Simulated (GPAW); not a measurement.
AgBr (Fm-3m), treated twice.

The database entry behind the starting cell differs from later determinations by our own check (about 0.6 % short of the room-temperature cell), so it need not match the best structure at ambient conditions.

```xyz
2
Lattice="0.0000 2.8702 2.8702 2.8702 0.0000 2.8702 2.8702 2.8702 0.0000" Properties=species:S:1:pos:R:3 pbc="T T T"
Ag    0.0000    0.0000    0.0000
Br    2.8702    2.8702    2.8702
```

The cell and positions come from the Crystallography Open Database and are kept as given unless a step says otherwise.

The first (GPAW, one-shot HSE06 on PBE, PAW, 6×6×6 mesh, static) moved the gap on the mesh from 0.65 eV to 1.94 eV.

Q: What gap does the second give (GPAW, one-shot PBE0 on PBE, PAW, 6×6×6 mesh, static)?

2.67 eV, that is +0.73 eV from the first. A hybrid holds a fixed share of exchange, and no screening is computed.

Wall times in the study that this comes from, which may hold more runs than are used here (GPAW, AgBr, 2 atoms, cutoff 450 eV), all on 8 MPI ranks of Intel Xeon Platinum 8488C (Sapphire Rapids), shared host:

| run | level | k-mesh | wall time |
| --- | --- | --- | --- |
| SCF | PBE | 8×8×8 | 4.7 s |
| hybrid levels | HSE06 on PBE | 6×6×6 | 4.2 s |
| hybrid levels | PBE0 on PBE | 6×6×6 | 4.5 s |

Each time is that of one step. Some steps read the files of earlier runs, which need not all be listed here.

[Paths, hosts, dates, memory and timing lines, banners, echoed tables and standing remarks are left out of the program output.]

[Logs are printed without paths, hosts, clocks, repeated set-up lines and the standing remarks that a program may print on its own settings, such as how far it seeks lower states.]

[Runs of the session that timed out or met a known fault of the program may be left out.]

[Hosts, paths, dates, database ids (printed as entryN), source tags and the programs' standing remarks are cut or masked in the printed files.]
